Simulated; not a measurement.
**The substitutional impurity La_Li in LiF (Fm-3m) at charge −1**

Aim: the structure, spin and electronic states of La_Li in LiF (Fm-3m) with charge −1. The model is a cell of 54 host atoms with 1 Li taken out and 1 La put in.

Calculated with an electronic-structure code; plane-wave PAW DFT, PBEsol; relaxation and single points of a defect supercell at fixed charge in a uniform background.

## (1) The starting structure

The cell holds 54 atoms: 26 Li, 27 F and 1 La. Cell: a = 8.499 Å, b = 8.499 Å, c = 8.499 Å, α = 60.0°, β = 60.0°, γ = 60.0°. It derives from LiF (space group Fm-3m). Nearest the centre at fractional (0.667, 0.667, 0.333): La51 at 0.00 Å, F28 at 2.00 Å, F34 at 2.00 Å, F32 at 2.00 Å, F44 at 2.00 Å, F46 at 2.00 Å, F50 at 2.00 Å, Li13 at 2.83 Å. The cell carries charge −1.

As a file:

```xyz
54
Lattice="0.0000 6.0099 6.0099 6.0099 0.0000 6.0099 6.0099 6.0099 0.0000" Properties=species:S:1:pos:R:3 pbc="T T T"
Li    0.0000    0.0000    0.0000
F     2.0033    2.0033    2.0033
Li    2.0033    2.0033    0.0000
F     4.0066    4.0066    2.0033
Li    4.0066    4.0066    0.0000
F     6.0099    6.0099    2.0033
Li    2.0033    0.0000    2.0033
F     4.0066    2.0033    4.0066
Li    4.0066    2.0033    2.0033
F     6.0099    4.0066    4.0066
Li    6.0099    4.0066    2.0033
F     8.0132    6.0099    4.0066
Li    4.0066    0.0000    4.0066
F     6.0099    2.0033    6.0099
Li    6.0099    2.0033    4.0066
F     8.0132    4.0066    6.0099
Li    8.0132    4.0066    4.0066
F    10.0165    6.0099    6.0099
Li    0.0000    2.0033    2.0033
F     2.0033    4.0066    4.0066
Li    2.0033    4.0066    2.0033
F     4.0066    6.0099    4.0066
Li    4.0066    6.0099    2.0033
F     6.0099    8.0132    4.0066
Li    2.0033    2.0033    4.0066
F     4.0066    4.0066    6.0099
Li    4.0066    4.0066    4.0066
F     6.0099    6.0099    6.0099
Li    6.0099    6.0099    4.0066
F     8.0132    8.0132    6.0099
Li    4.0066    2.0033    6.0099
F     6.0099    4.0066    8.0132
Li    6.0099    4.0066    6.0099
F     8.0132    6.0099    8.0132
Li    8.0132    6.0099    6.0099
F    10.0165    8.0132    8.0132
Li    0.0000    4.0066    4.0066
F     2.0033    6.0099    6.0099
Li    2.0033    6.0099    4.0066
F     4.0066    8.0132    6.0099
Li    4.0066    8.0132    4.0066
F     6.0099   10.0165    6.0099
Li    2.0033    4.0066    6.0099
F     4.0066    6.0099    8.0132
Li    4.0066    6.0099    6.0099
F     6.0099    8.0132    8.0132
Li    6.0099    8.0132    6.0099
F     8.0132   10.0165    8.0132
Li    4.0066    4.0066    8.0132
F     6.0099    6.0099   10.0165
La    6.0099    6.0099    8.0132
F     8.0132    8.0132   10.0165
Li    8.0132    8.0132    8.0132
F    10.0165   10.0165   10.0165
```

The host's dielectric constants go in as inputs: 2.09 for the electrons alone, 9.46 with the ions, from a response run on this crystal (DFPT, PBEsol) at that run's own cell.

The cell's shortest repeat is 8.5 Å.

Spin is on, and the cell's moment is fixed at 1 μB.

## (2) Relaxation, PBEsol

Random displacements of about 0.05 Å break the site symmetry at the start, so that the relaxation can reach a distorted minimum if there is one. Forces are taken at one point at (¼, ¼, ¼). The cell holds 1 electron more than the neutral one, with a uniform background that keeps it neutral on the whole. The electron count is odd, so at least one spin is unpaired; this run locks the moment at 1 μB.

Input file qm1_M1.relax/input.yaml:

```yaml
crystal:
  lattice:
    - [0.0, 2.00329385, 2.00329385]
    - [2.00329385, 0.0, 2.00329385]
    - [2.00329385, 2.00329385, 0.0]
  atoms:
    - { symbol: Li, position: [0.0, 0.0, 0.0] }
    - { symbol: F, position: [0.5, 0.5, 0.5] }
  supercell: [3, 3, 3]
  defects: [{ substitution: { at: 50, symbol: La } }]
total_charge: -1
basis:
  ecutwfc: 420
  xc_grid: 2
hamiltonian:
  xc: pbesol
  pseudopotentials: { kind: paw, paw: { folder: soft_1 }, xc_functional: pbe }
kpoints:
  mp_grid: { grid: [1, 1, 1], shift: [0.25, 0.25, 0.25] }
magnetization:
  spin_polarized: true
  initial_magnetization: 1
  spin_locking: { lock_magnetization: hard }
scf:
  occupations: { method: fixed }
  max_iter: 80
output:
  forces: true
  charged_corrections: { epsilon: 2.09, static_epsilon: 9.46 }
relax:
  f_tol: 0.02
  max_steps: 80
  random_displacement: { amplitude: 0.05, seed: 2956 }
checkpoint:
  write: "../qm1_M1.relax.run"
  compress: false
  write_wavefunctions: true
  write_every: 100000
```

Run with:

```
$ dft run input.yaml --threads 4 --pin off --max-ram 7536MiB --backend cpu --events-out ev --progress --plain --runs-dir out
```

Numbers of over 12 decimals in the logs are rounded to 6 here.

The program printed:

```text
[... repeated set-up lines and file paths are left out, and long positions are rounded to six places ...]
Engine: dft, aarch64-unknown-linux-gnu
Pseudopotentials: kind: paw
Pseudopotential: Li, paw, valence charge 3, recommended cutoff 420 eV (normal), soft_1/Li.paw
Pseudopotential: F, paw, valence charge 7, recommended cutoff 420 eV (normal), soft_1/F.paw
Pseudopotential: La, paw, valence charge 11, recommended cutoff 420 eV (normal), soft_1/La.paw
Functional definition: PBEsol
  exchange = pbesol_x
  correlation = pbesol_c
Crystal: 54 atoms, lattice volume = 434.138 Å³
Basis set: ecut = 420 eV, 8441 PW (Γ), exchange–correlation on 120×120×120 points (8 copies of the dense FFT grid, shifted against one another)
Bands: 194, of which v1, the nominal top of the filled ones, is band 140 counted from 1 (139 counted from 0)
Symmetry: 1 space group operations
k-points: 1
Non-local potential: Li, projectors of the file, l = 0: 3, l = 1: 2, l = 2: 1
Non-local potential: F, projectors of the file, l = 0: 2, l = 1: 2, l = 2: 1
Non-local potential: La, projectors of the file, l = 0: 3, l = 1: 2, l = 2: 2, l = 3: 3
PAW form: soft (Blöchl's): semilocal exchange-correlation on the pseudo side does not see the compensation charge
PAW frozen core: F, regenerated for the run's functional, and the local potential with it (the file was generated under x = pbe(κ = 0.804, μ = 0.219515), c = pbe(β = 0.066725))
PAW frozen core: La, regenerated for the run's functional, and the local potential with it (the file was generated under x = pbe(κ = 0.804, μ = 0.219515), c = pbe(β = 0.066725))
PAW one-centre angular grid: Li, 110 points (default); XC on 64 Gauss nodes
PAW one-centre angular grid: F, 110 points (default); XC on 64 Gauss nodes
PAW one-centre angular grid: La, 590 points (default); XC on 64 Gauss nodes
Initial density: superposition of atomic densities (chi_scale 0.1, normalization cell, long waves kept (reshape's long-wave potential 0.21 eV rms))
Starting moments: Σ|m| = 1 μB on 54 of 54 sites
Initial wavefunctions: pseudopotential atomic-orbital guess
Functional: x = pbesol(κ = 0.804, μ = 0.123457), c = pbesol(β = 0.046)
SCF iter   1: F=—  HF=-33140.832686 eV  |F-HF|=—  |Δ(HF+E_count)|=         —  Δρ=1.71e-1 (↑1.71e-1 ↓1.70e-1)  dr2=8.85e2  dr2_m=2.37e-1  M=1.000 μB ∫|m|=1.019 μB  β_m=0.30  ethr=3.10e-3  ⟨swp⟩=4.0  Hψ=1216  notcnv=0  defer=98
preconditioner: auto → Resta (q_TF=auto, 2.534 Å⁻¹)  ε∞=3.3  [insulator: Δε(μ)=0.002 eV  Ē_g=17.471 eV  n_scr=112 (ndim 8)  ℏωp=26.7 eV  f_vac=0.000  ε∞_Penn≈3.3]
spin=Collinear: Resta preconditioning applied to the charge; magnetization (m = ρ↑ − ρ↓) channel mixes plain (no charge-response kernel on spin).
SCF iter   2: F=—  HF=-33129.438948 eV  |F-HF|=—  |Δ(HF+E_count)|=    1.14e1  Δρ=5.52e-2 (↑5.43e-2 ↓5.52e-2)  dr2=5.59e1  dr2_m=3.06e-2  M=1.000 μB ∫|m|=1.005 μB  β_m=0.27  ethr=3.10e-3  ⟨swp⟩=4.5  Hψ=860  notcnv=0  defer=95
SCF iter   3: F=—  HF=-33118.510746 eV  |F-HF|=—  |Δ(HF+E_count)|=    1.09e1  Δρ=3.96e-2 (↑3.90e-2 ↓3.96e-2)  dr2=2.81e1  dr2_m=2.09e-2  M=1.000 μB ∫|m|=1.006 μB  β_m=0.63  ethr=3.10e-3  ⟨swp⟩=3.0  Hψ=650  notcnv=0  defer=97
SCF iter   4: F=—  HF=-33107.968218 eV  |F-HF|=—  |Δ(HF+E_count)|=    1.05e1  Δρ=1.19e-2 (↑1.19e-2 ↓9.72e-3)  dr2=1.65e0  dr2_m=9.31e-2  M=1.000 μB ∫|m|=1.073 μB  β_m=0.65  ethr=3.10e-3  ⟨swp⟩=4.0  Hψ=825  notcnv=0  defer=101
SCF iter   5: F=—  HF=-33115.624842 eV  |F-HF|=—  |Δ(HF+E_count)|=    7.66e0  Δρ=7.30e-2 (↑7.30e-2 ↓4.22e-2)  dr2=8.25e1  dr2_m=1.11e0  M=1.000 μB ∫|m|=1.144 μB  β_m=0.53  ethr=5.93e-4  ⟨swp⟩=4.0  Hψ=655  notcnv=0  defer=104  recentre
SCF iter   6: F=—  HF=-33108.032933 eV  |F-HF|=—  |Δ(HF+E_count)|=    7.59e0  Δρ=1.27e-2 (↑1.27e-2 ↓5.73e-3)  dr2=1.92e0  dr2_m=9.48e-2  M=1.000 μB ∫|m|=1.097 μB  β_m=0.59  ethr=5.93e-4  ⟨swp⟩=4.5  Hψ=806  notcnv=0  defer=101
SCF iter   7: F=—  HF=-33107.875412 eV  |F-HF|=—  |Δ(HF+E_count)|=   1.58e-1  Δρ=1.11e-2 (↑1.11e-2 ↓2.08e-3)  dr2=4.91e-1  dr2_m=1.44e-1  M=1.000 μB ∫|m|=1.053 μB  β_m=0.48  ethr=5.93e-4  ⟨swp⟩=4.0  Hψ=648  notcnv=0  defer=104
SCF iter   8: F=—  HF=-33107.874307 eV  |F-HF|=—  |Δ(HF+E_count)|=   1.11e-3  Δρ=9.29e-3 (↑9.29e-3 ↓1.56e-3)  dr2=4.26e-1  dr2_m=8.67e-2  M=1.000 μB ∫|m|=1.056 μB  β_m=0.74  ethr=1.76e-4  ⟨swp⟩=2.0  Hψ=408  notcnv=0  defer=105
SCF iter   9: F=—  HF=-33107.882371 eV  |F-HF|=—  |Δ(HF+E_count)|=   8.06e-3  Δρ=6.73e-3 (↑6.73e-3 ↓2.54e-3)  dr2=4.27e-1  dr2_m=2.21e-2  M=1.000 μB ∫|m|=1.070 μB  β_m=0.66  ethr=1.53e-4  ⟨swp⟩=3.0  Hψ=380  notcnv=0  defer=105
SCF iter  10: F=—  HF=-33107.841276 eV  |F-HF|=—  |Δ(HF+E_count)|=   4.11e-2  Δρ=3.97e-3 (↑3.97e-3 ↓3.70e-3)  dr2=3.54e-1  dr2_m=4.68e-3  M=1.000 μB ∫|m|=1.085 μB  β_m=0.83  ethr=1.53e-4  ⟨swp⟩=2.5  Hψ=381  notcnv=0  defer=105
SCF iter  11: F=—  HF=-33107.808906 eV  |F-HF|=—  |Δ(HF+E_count)|=   3.24e-2  Δρ=3.70e-3 (↑3.70e-3 ↓2.60e-3)  dr2=2.36e-1  dr2_m=2.80e-3  M=1.000 μB ∫|m|=1.085 μB  β_m=0.90  ethr=1.27e-4  ⟨swp⟩=3.0  Hψ=299  notcnv=0  defer=105
SCF iter  12: F=—  HF=-33107.775671 eV  |F-HF|=—  |Δ(HF+E_count)|=   3.32e-2  Δρ=2.61e-3 (↑2.61e-3 ↓1.98e-3)  dr2=1.28e-1  dr2_m=1.40e-3  M=1.000 μB ∫|m|=1.091 μB  β_m=0.52  ethr=8.44e-5  ⟨swp⟩=3.5  Hψ=301  notcnv=0  defer=105
SCF iter  13: F=—  HF=-33107.744272 eV  |F-HF|=—  |Δ(HF+E_count)|=   3.14e-2  Δρ=9.30e-4 (↑9.30e-4 ↓6.69e-4)  dr2=2.92e-3  dr2_m=1.91e-3  M=1.000 μB ∫|m|=1.096 μB  β_m=0.73  ethr=4.58e-5  ⟨swp⟩=4.0  Hψ=591  notcnv=0  defer=104
SCF iter  14: F=—  HF=-33107.748050 eV  |F-HF|=—  |Δ(HF+E_count)|=   3.78e-3  Δρ=1.27e-3 (↑1.27e-3 ↓1.01e-4)  dr2=7.12e-3  dr2_m=1.50e-3  M=1.000 μB ∫|m|=1.103 μB  β_m=0.73  ethr=1.05e-6  ⟨swp⟩=3.5  Hψ=574  notcnv=0  defer=105
SCF iter  15: F=—  HF=-33107.747021 eV  |F-HF|=—  |Δ(HF+E_count)|=   1.03e-3  Δρ=2.08e-4 (↑2.08e-4 ↓6.87e-5)  dr2=2.77e-4  dr2_m=5.00e-5  M=1.000 μB ∫|m|=1.101 μB  β_m=0.77  ethr=1.05e-6  ⟨swp⟩=3.0  Hψ=574  notcnv=0  defer=105
SCF iter  16: F=—  HF=-33107.747043 eV  |F-HF|=—  |Δ(HF+E_count)|=   2.19e-5  Δρ=2.36e-4 (↑2.36e-4 ↓4.41e-5)  dr2=2.48e-4  dr2_m=5.75e-5  M=1.000 μB ∫|m|=1.101 μB  β_m=0.77  ethr=9.92e-8  ⟨swp⟩=2.5  Hψ=521  notcnv=0  defer=105
SCF iter  17: F=—  HF=-33107.747002 eV  |F-HF|=—  |Δ(HF+E_count)|=   4.18e-5  Δρ=4.38e-5 (↑4.38e-5 ↓2.18e-5)  dr2=1.02e-5  dr2_m=1.26e-6  M=1.000 μB ∫|m|=1.102 μB  β_m=0.69  ethr=8.90e-8  ⟨swp⟩=3.0  Hψ=522  notcnv=0  defer=105
SCF iter  18: F=—  HF=-33107.747000 eV  |F-HF|=—  |Δ(HF+E_count)|=   1.62e-6  Δρ=1.19e-5 (↑1.19e-5 ↓5.74e-6)  dr2=9.02e-7  dr2_m=1.21e-7  M=1.000 μB ∫|m|=1.102 μB  β_m=0.68  ethr=3.58e-9  ⟨swp⟩=3.5  Hψ=903  notcnv=0
[...]
relax step   9: F+E_penalty+E_count = -33117.05085581 eV  Δ(F+E_penalty+E_count) = +1.865e-2 eV  max|allowed force component| = 1.230e-1 eV/Å  Δτ_max = 0.0681 Å  (9 SCF iters, dr2 threshold 3.24e-6 eV, rejected (line search))
SCF iter   1: F=—  HF=-33117.066678 eV  |F-HF|=—  |Δ(HF+E_count)|=         —  Δρ=2.03e-3 (↑1.96e-3 ↓2.03e-3)  dr2=1.68e-2  dr2_m=8.17e-4  M=1.000 μB ∫|m|=2.186 μB  β_m=0.30  ethr=5.86e-5  ⟨swp⟩=5.0  Hψ=845  notcnv=0  defer=105
SCF iter   2: F=—  HF=-33117.070687 eV  |F-HF|=—  |Δ(HF+E_count)|=   4.01e-3  Δρ=1.45e-3 (↑1.40e-3 ↓1.45e-3)  dr2=9.04e-3  dr2_m=4.49e-4  M=1.000 μB ∫|m|=2.185 μB  β_m=0.65  ethr=6.02e-6  ⟨swp⟩=2.0  Hψ=408  notcnv=0  defer=104
SCF iter   3: F=—  HF=-33117.075379 eV  |F-HF|=—  |Δ(HF+E_count)|=   4.69e-3  Δρ=1.52e-4 (↑1.52e-4 ↓1.51e-4)  dr2=2.56e-4  dr2_m=1.20e-5  M=1.000 μB ∫|m|=2.184 μB  β_m=0.62  ethr=3.24e-6  ⟨swp⟩=2.5  Hψ=554  notcnv=0  defer=105
SCF iter   4: F=—  HF=-33117.075371 eV  |F-HF|=—  |Δ(HF+E_count)|=   7.82e-6  Δρ=7.84e-5 (↑7.84e-5 ↓7.13e-5)  dr2=4.03e-5  dr2_m=5.67e-6  M=1.000 μB ∫|m|=2.184 μB  β_m=0.81  ethr=9.17e-8  ⟨swp⟩=2.0  Hψ=513  notcnv=0  defer=98
SCF iter   5: F=—  HF=-33117.075989 eV  |F-HF|=—  |Δ(HF+E_count)|=   6.18e-4  Δρ=2.72e-5 (↑2.72e-5 ↓2.66e-5)  dr2=4.88e-6  dr2_m=1.63e-6  M=1.000 μB ∫|m|=2.184 μB  β_m=0.86  ethr=1.44e-8  ⟨swp⟩=2.0  Hψ=548  notcnv=0  defer=95
SCF iter   6: F=—  HF=-33117.075996 eV  |F-HF|=—  |Δ(HF+E_count)|=   6.63e-6  Δρ=1.75e-5 (↑1.75e-5 ↓1.34e-5)  dr2=1.07e-6  dr2_m=6.41e-7  M=1.000 μB ∫|m|=2.184 μB  β_m=0.93  ethr=1.75e-9  ⟨swp⟩=2.5  Hψ=524  notcnv=0  defer=95
SCF iter   7: F=—  HF=-33117.075999 eV  |F-HF|=—  |Δ(HF+E_count)|=   2.98e-6  Δρ=1.05e-5 (↑1.05e-5 ↓1.02e-5)  dr2=5.84e-7  dr2_m=2.13e-7  M=1.000 μB ∫|m|=2.184 μB  β_m=0.97  ethr=3.84e-10  ⟨swp⟩=3.0  Hψ=572  notcnv=0  defer=96
SCF iter   8: F=—  HF=-33117.076000 eV  |F-HF|=—  |Δ(HF+E_count)|=   1.17e-6  Δρ=5.33e-6 (↑5.33e-6 ↓4.43e-6)  dr2=1.97e-7  dr2_m=4.50e-8  M=1.000 μB ∫|m|=2.184 μB  β_m=0.93  ethr=2.09e-10  ⟨swp⟩=3.0  Hψ=564  notcnv=0  defer=98
iter 9 did not close the SCF: its close was put off for a magnetic moment that had not settled (scf_convergence_deferred on its scf_iter line)
SCF iter   9: F=-33117.076000 eV  HF=-33117.076000 eV  |F-HF|=4.89e-9  |Δ(HF+E_count)|=   2.51e-7  Δρ=1.22e-6 (↑1.22e-6 ↓1.08e-6)  dr2=9.41e-9  dr2_m=3.37e-9  M=1.000 μB ∫|m|=2.184 μB  β_m=0.97  ethr=3.58e-11  ⟨swp⟩=4.0  Hψ=1177  notcnv=0
SCF iter  10: F=-33117.076000 eV  HF=-33117.076000 eV  |F-HF|=1.83e-9  |Δ(HF+E_count)|=   2.16e-8  Δρ=5.62e-7 (↑5.62e-7 ↓5.41e-7)  dr2=2.89e-9  dr2_m=1.58e-10  M=1.000 μB ∫|m|=2.184 μB  ethr=3.37e-12  ⟨swp⟩=1.0  Hψ=970  notcnv=0
SCF 10 converged in 10 iterations: F = -33117.076000 eV  dr2 = 2.89e-9
relax step  10: F+E_penalty+E_count = -33117.07600015 eV  Δ(F+E_penalty+E_count) = -6.495e-3 eV  max|allowed force component| = 1.172e-2 eV/Å  Δτ_max = 0.0198 Å  (10 SCF iters, accepted)
NSCF: frozen V_eff on 1 k-points
the band table was solved once a step of the walk had ended and its energy, with any forces and stress, was formed, with the checks that follow a solve (1859 applications of the Hamiltonian). They found nothing against the state; [...]
SCF converged after 10 iterations
Stability checked in part: among states of this total moment the steps that led to this state did not find it unstable. No probe was made; neither looks for a lower state of another moment (fixed_total_moment; see scf.lower_state_search)
Magnetization: 1.0000 μB (140.0000 up, 139.0000 down)
Absolute magnetization: 2.1868 μB (∫|ρ↑−ρ↓|, with the PAW one-centre terms)
Spin contamination: 0.8834 ħ² per cell (⟨S²⟩ above its minimum at these occupations)
Per-site moments (μB) at R_I (Å): [(1.945463768254749e-5, 0.718373), (0.000101536, 0.803023), (0.000232605, 0.802306), [... 51 left out ...]
Free energy (F): -33117.076000 eV
Harris-Foulkes:  -33117.076000 eV  (|F-HF|=1.83e-9)
Internal energy: -33117.076000 eV  (E = F + TS)
E sigma→0 (E₀):  -33117.076000 eV
Fermi energy:    10.059948 (↑ 10.059948, ↓ 10.000207) eV
--- Per-component energies (eV) ---
  E_band       = -2895.809561
  E_kinetic    = 6045.925162
  E_local      = -17470.402895  (includes V_loc(G=0)·N_el)
  E_nonlocal   = 1954.699028
  E_hartree    = 6101.021576
  E_xc         = -2469.860068
  E_vxc        = -3152.969233  (∫ρ·V_xc dr)
  E_paw        = -11274.569323  (= ΣΔE_a)
  E_vpaw       = -2475.133339  (= ΣTr[D̂ρ^β])
  E_aug_tail   = 0.026051  (compensation charges beyond the density's cutoff)
  E_ewald      = -16005.230519
  E_core_change = 1.314988  (= ΣΔE_core)
  E_smearing   = -0.000000  (= −TS)
  E_closure    = 0.000000  (closes the sum)
  E_deformation_potential = -16.998532  (in the stress; not in F)
  Σ components = -33117.076000   (vs F -33117.076000, Δ=0.00e0)
--- Forces (eV/Å), atoms counted from 1 ---
  atom   1  Li     0.00636901     0.00433393    -0.00543037
  atom   2  F     -0.00209844    -0.00195339     0.00057339
  [... 25 atoms left out ...]
  atom  28  F      0.00495640     0.01042485    -0.00243817
  [... 3 atoms left out ...]
  atom  32  F      0.00394343     0.00667694     0.00038805
  [... 1 atom left out ...]
  atom  34  F     -0.00573627    -0.00796024     0.00143339
  atom  35  Li    -0.00449973     0.00761678    -0.00206945
  [... 8 atoms left out ...]
  atom  44  F      0.00521830     0.00678171    -0.00227809
  [... 1 atom left out ...]
  atom  46  F     -0.00188205    -0.00790559    -0.00704000
  atom  47  Li     0.00783607    -0.00299001    -0.00247353
  [... 2 atoms left out ...]
  atom  50  F     -0.01172312    -0.01162074     0.00301924
  atom  51  La     0.00266116    -0.00008355    -0.00328095
  [... 1 atom left out ...]
  atom  53  Li    -0.00211291    -0.00025538    -0.00438215
  [... 1 atom left out ...]
  max |Σ_I F_I| component: 1.18e-5 eV/Å
--- Charged-cell corrections in eV (Makov–Payne, q = -1.000 e, ε = 9.460) ---
  F (periodic)     = -33117.076000  (uncorrected; the corrections below are reported, never added to it)
  E_corr1          = +0.290309  (monopole, q²α_M/2εL)
  F Makov-Payne    = -33116.785691  (F + E_corr1; no measured alignment; for a localised charge, not one spread in a band: unchecked)
  no potential alignment in this run, which stands beside a crystal: run the host's input off dft write-host-input, and read the two finished runs by dft place-levels (neither reads a slab, a wire or a sheet, whose cell leaves a vacuum)
--- Band table (eV) ---
  k-point 0 ↑: bands = ["-38.4131", "-38.3893", "-38.3310", "-38.3050", [... 186 left out ...] "18.4971", "18.6419", "18.8365", "18.8652"]
  k-point 0 ↓: bands = ["-38.3678", "-38.3415", "-38.3323", "-38.3068", [... 186 left out ...] "18.5363", "18.6609", "18.9187", "18.9939"]
--- Relaxed structure (10 steps of the walk, 9 accepted, 0 SCFs on fresh bases) ---
  F+E_penalty+E_count = -33117.07600015 eV   max|allowed force component| = 1.172e-2 eV/Å
  atoms:
    - { symbol: Li, position: [0.005984, 0.006028, -0.007827] }
    - { symbol: F, position: [0.165540, 0.165124, 0.166579] }
    [... 25 atoms left out ...]
    - { symbol: F, position: [0.468670, 0.471239, 0.562081] }
    [... 3 atoms left out ...]
    - { symbol: F, position: [0.503207, 0.862569, 0.103489] }
    [... 1 atom left out ...]
    - { symbol: F, position: [0.471489, 0.829802, 0.565889] }
    - { symbol: Li, position: [0.320575, 0.667935, 0.679051] }
    [... 8 atoms left out ...]
    - { symbol: F, position: [0.862198, 0.501437, 0.103365] }
    [... 1 atom left out ...]
    - { symbol: F, position: [0.828983, 0.473419, 0.563718] }
    - { symbol: Li, position: [0.666142, 0.321149, 0.679848] }
    [... 2 atoms left out ...]
    - { symbol: F, position: [0.862173, 0.863123, 0.105845] }
    - { symbol: La, position: [0.665692, 0.666893, 0.333914] }
    [... 1 atom left out ...]
    - { symbol: Li, position: [0.665254, 0.666661, 0.681531] }
    [... 1 atom left out ...]
```

Elapsed: 1.9 min, on 4 threads of Arm Neoverse V1, shared host; peak memory 1.3 GiB; 7.5 min of CPU time.

Step by step:

| step | energy less that of the first step (eV) | largest force component (eV/Å) |
| --- | --- | --- |
| 1 | 0.0000 | 8.2538 |
| 2 | -6.2880 | 3.6397 |
| 3 | -8.6670 | 1.5223 |
| 4 | -9.0033 | 1.0992 |
| 5 | -9.1782 | 0.2495 |
| 6 | -9.2678 | 0.2070 |
| 7 | -9.3223 | 0.0877 |
| 8 | -9.3225 | 0.1345 |
| 9 | -9.3039 | 0.1230 |
| 10 | -9.3290 | 0.0117 |

Relaxation step 9 was tried and not accepted.

The atoms that moved most (Å, from the sites as typed, ahead of the random displacement, the mean shift of all atoms taken out):

| atom | dx | dy | dz | length |
| --- | --- | --- | --- | --- |
| F34 | 0.375 | 0.227 | -0.188 | 0.476 |
| F44 | -0.372 | -0.205 | 0.187 | 0.464 |
| F46 | 0.223 | 0.359 | -0.181 | 0.460 |
| F32 | -0.204 | -0.358 | 0.200 | 0.458 |
| F28 | 0.200 | 0.187 | -0.356 | 0.449 |
| F50 | -0.187 | -0.190 | 0.357 | 0.446 |
| Li53 | 0.089 | 0.083 | -0.004 | 0.122 |
| Li37 | -0.008 | -0.082 | 0.081 | 0.116 |

The largest force component ends at 0.0117 eV/Å, within the tolerance of 0.02 eV/Å. The energy fell by 9.33 eV, counted from the randomly displaced start.

Neighbours of La51 at the end:

| atom | distance (Å) |
| --- | --- |
| F28 | 2.375 |
| F50 | 2.375 |
| F32 | 2.379 |
| F46 | 2.379 |
| F34 | 2.391 |
| F44 | 2.396 |
| Li39 | 2.894 |
| Li15 | 2.896 |
| Li33 | 2.897 |
| Li45 | 2.899 |
| Li21 | 2.911 |
| Li9 | 2.914 |
| Li35 | 2.933 |
| Li13 | 2.936 |
| Li47 | 2.939 |
| Li49 | 2.940 |

(Continued in part 2 of 2.)

[Logs are printed without paths, hosts, clocks, repeated set-up lines and the standing remarks that a program may print on its own settings, such as how far it seeks lower states.]

[Hosts, paths, dates, database ids (printed as entryN), source tags and the programs' standing remarks are cut or masked in the printed files.]

[A defect's name tells the site on which it was built; relaxed atoms can leave that site.]

[For some hosts the program warned that the k-mesh of the response run may be too coarse for force constants and the static dielectric constant; such warnings are not shown here.]
